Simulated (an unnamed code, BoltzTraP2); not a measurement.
**Carriers in RbBr**

How do electrons and holes move in RbBr? Find the band edges, their curvature and the transport coefficients against doping.

Program: the unnamed code. Level of theory: DFT LDA, scalar-relativistic, plane waves, PAW. Results are calculated unless marked as measured.

This is a report of a sequence of runs, with most program output left out.

The database entry behind the starting cell differs from later determinations by our own check (about 0.5 % short), so it need not match the best structure at ambient conditions.

## (1) The structure

The structure is cubic, space group Fm-3m (No. 225). Conventional cell: a = 6.854 Å, b = 6.854 Å, c = 6.854 Å, α = 90.00°, β = 90.00°, γ = 90.00°. Nearest to Rb lie 6 Br at 3.43 Å. Br has 6 Rb at 3.43 Å nearest. Farther neighbours and most contacts between anions are not listed.

## (2) A first look on a coarse mesh

A cheap first run: it tells metal from semiconductor and sets the mesh and the occupations of what follows.

input.yaml

```yaml
crystal:
  lattice:
    - [0.0, 3.427, 3.427]
    - [3.427, 0.0, 3.427]
    - [3.427, 3.427, 0.0]
  atoms:
    - { symbol: Rb, position: [0.0, 0.0, 0.0] }
    - { symbol: Br, position: [0.5, 0.5, 0.5] }
kpoints:
  mp_grid: { grid: [4, 4, 4] }
hamiltonian:
  xc: lda
scf:
  occupations: { method: gaussian, width: 0.05 }
output:
  forces: true
  stress: true
  eigenvalues: true
```

Launch:

```
$ dft run input.yaml --threads 2 --pin off --max-ram 5120MiB --backend cpu --events-out ev --progress --plain --runs-dir out
```

Wall time 0.41 s (2 threads of Arm Neoverse V2, shared host); peak memory 0.27 GiB; 0.71 s of CPU time.

A gap read on the k-mesh alone can miss the band edges.

This step gave:

| Quantity | Value |
| --- | --- |
| free energy | -5868.0998 eV |
| pressure | -1.227 GPa |
| energy per atom | -2934.0499 eV |
| volume per atom | 40.25 Å³ |
| VBM k | 0, 0, 0 |
| CBM k | 0, 0, 0 |
| gap on the ground-state mesh | 3.949 eV |
| direct gap on the ground-state mesh | 3.949 eV |

The cell starts stretched (-1.2 GPa), and the mesh shows a gap of 3.95 eV.

## (3) Run at the given cell

The cell keeps its given size, so that the results do not carry the functional's error in volume. Symmetry or small forces leave the ions in place.

input.yaml, the sections that differ from step 2:

```yaml
kpoints:
  mp_grid: { grid: [6, 6, 6] }
scf:
  occupations: { method: gaussian, width: 0.02 }
output:
  forces: true
  stress: true
  eigenvalues: true
  populations: true
# crystal, hamiltonian: as in step 2
```

Elapsed: 0.66 s, on 2 threads; peak memory 0.29 GiB.

Numbers from this step:

```
free energy                         : -5868.1001 eV
pressure                            : -1.230 GPa
energy per atom                     : -2934.0501 eV
gap on the ground-state mesh        : 3.950 eV
direct gap on the ground-state mesh : 3.950 eV
```

The value for the gap on the ground-state mesh stays at 3.95 eV, as in step 2 (changed since: k-mesh 6×6×6 and smearing width 0.02 eV).

## (4) Band mesh and path

Transport needs the bands over the whole zone. They are solved at fixed density on 16×16×16 points, with empty bands.

input.yaml, the sections that differ from step 3:

```yaml
kpoints:
  mp_grid: { grid: [6, 6, 6] }
  band_path:
    path:
      - [[0.0, 0.0, 0.0], [0.5, 0.0, 0.5], [0.625, 0.25, 0.625]]
      - [[0.375, 0.375, 0.75], [0.0, 0.0, 0.0], [0.5, 0.5, 0.5], [0.5, 0.25, 0.75], [0.5, 0.0, 0.5]]
    npoints: 8
scf:
  occupations: { method: gaussian, width: 0.01 }
  n_extra_bands: 8
output:
  eigenvalues: true
  boltztrap: { nscf_kmesh: [16, 16, 16] }
checkpoint:
  read: start.run
  write: ck
  compress: false
  write_wavefunctions: false
  write_every: 100000
# crystal, hamiltonian: as in step 3
```

Wall time 3.5 s (2 threads); peak memory 0.33 GiB.

Electronic bands along the path, in eV, zero at the Fermi level of the run; v1 is the highest filled band, c1 the lowest empty one:

```
    point     v3     v2     v1    c1    c2    c3    c4
        Γ  -1.98  -1.98  -1.98  1.98  5.07  5.07  5.07
  halfway  -2.62  -2.08  -2.08  3.37  3.98  6.48  6.55
        X  -2.47  -2.14  -2.14  3.33  4.82  6.84  7.10
  halfway  -2.46  -2.25  -2.17  3.54  5.09  6.49  7.09
        U  -2.50  -2.41  -2.25  4.07  5.83  5.87  6.65
jump to K  -2.50  -2.41  -2.25  4.07  5.83  5.87  6.65
  halfway  -2.70  -2.26  -2.14  3.69  4.72  5.85  6.59
        Γ  -1.98  -1.98  -1.98  1.98  5.07  5.07  5.07
  halfway  -2.58  -2.17  -2.17  3.28  4.89  5.79  5.79
        L  -3.03  -2.35  -2.35  4.49  5.43  7.30  7.30
  halfway  -2.79  -2.35  -2.32  4.67  5.14  6.61  6.77
        W  -2.50  -2.34  -2.34  4.81  4.81  5.99  6.39
  halfway  -2.44  -2.32  -2.21  3.74  5.30  6.13  6.94
        X  -2.47  -2.14  -2.14  3.33  4.82  6.84  7.10
```

The path shows a direct gap of 3.95 eV (valence top at Γ, conduction bottom at Γ).

## (5) Effective masses

Central differences along 13 directions give the curvature at each extremum. Two step lengths are used, which the caption names.

input.yaml, the sections that differ from step 4:

```yaml
kpoints:
  mp_grid: { grid: [6, 6, 6] }
output:
  eigenvalues: true
  eigenstates:
    kpoints:
      - [0.0, 0.0, 0.0]
      - [0.0, 0.004363392, 0.004363392]
      - [0.004363392, 0.0, 0.004363392]
      - [0.004363392, 0.004363392, 0.0]
      - [0.003085384, 0.003085384, 0.006170768]
      - [-0.003085384, 0.003085384, 0.0]
      - [0.003085384, 0.006170768, 0.003085384]
      - [-0.003085384, 0.0, 0.003085384]
      [... 98 more points cut here ...]
# crystal, hamiltonian, scf, checkpoint: as in step 4
```

Wall time 3.8 s (2 threads); peak memory 0.32 GiB; 7 s of CPU time.

This step gave:

```yaml
gap: 3.950 eV
least_direct_gap_at_the_extrema: 3.950 eV
```

Principal masses from central differences at 0.008 and 0.03 1/Å; none where several bands meet, where no mass tensor could be fitted or where the gap at the point is too small for a parabola. Band extrema:

```
      band  point  k1  k2  k3  valleys in the zone  degeneracy  E - E_VBM (eV)  direct gap there (eV)  m1 (m_e)  m2 (m_e)  m3 (m_e)  DOS mass of one valley (m_e)  conductivity mass (m_e)  non-parabolicity (1/eV)
conduction      Γ   0   0   0                    1           1            3.95                   3.95     0.352     0.352     0.352                         0.352                    0.352                        -
   valence      Γ   0   0   0                    1           3               0                   3.95         -         -         -                             -                        -                        -
```

Cartesian directions of the cell. Directional masses, by row:

```
      band  point  branch from the edge  offset from the edge (eV)  m along 100 (m_e)  m along 010 (m_e)  m along 001 (m_e)  m along 110 (m_e)  m along 101 (m_e)  m along 011 (m_e)  m along 111 (m_e)
conduction      Γ                     1                          0              0.351              0.351              0.351              0.352              0.352              0.352              0.352
   valence      Γ                     1                          0               5.16               5.16               5.16               5.17               5.17               5.17               2.42
   valence      Γ                     2                          0               5.16               5.16               5.16               1.92               1.92               1.92               2.42
   valence      Γ                     3                          0              0.521              0.521              0.521              0.611              0.611              0.611              0.654
```

The band alignment (eV, zero at the valence-band maximum):

```
              energy (eV)
conduction Γ         3.95
   valence Γ         0.00
   valence Γ         0.00
   valence Γ         0.00
```

The refined gap is 3.950 eV, within a few meV of the value on the ground-state mesh. The valence top is threefold here, which spin–orbit coupling would split.

(Part 1 of 3 ends here.)

[Launcher and loader lines and one remark on files are left out of these logs.]

[Logs are printed without paths, hosts, clocks, repeated set-up lines and the standing remarks that a program may print on its own settings, such as how far it seeks lower states.]

[Hosts, paths, dates, database ids (printed as entryN), source tags and the programs' standing remarks are cut or masked in the printed files.]
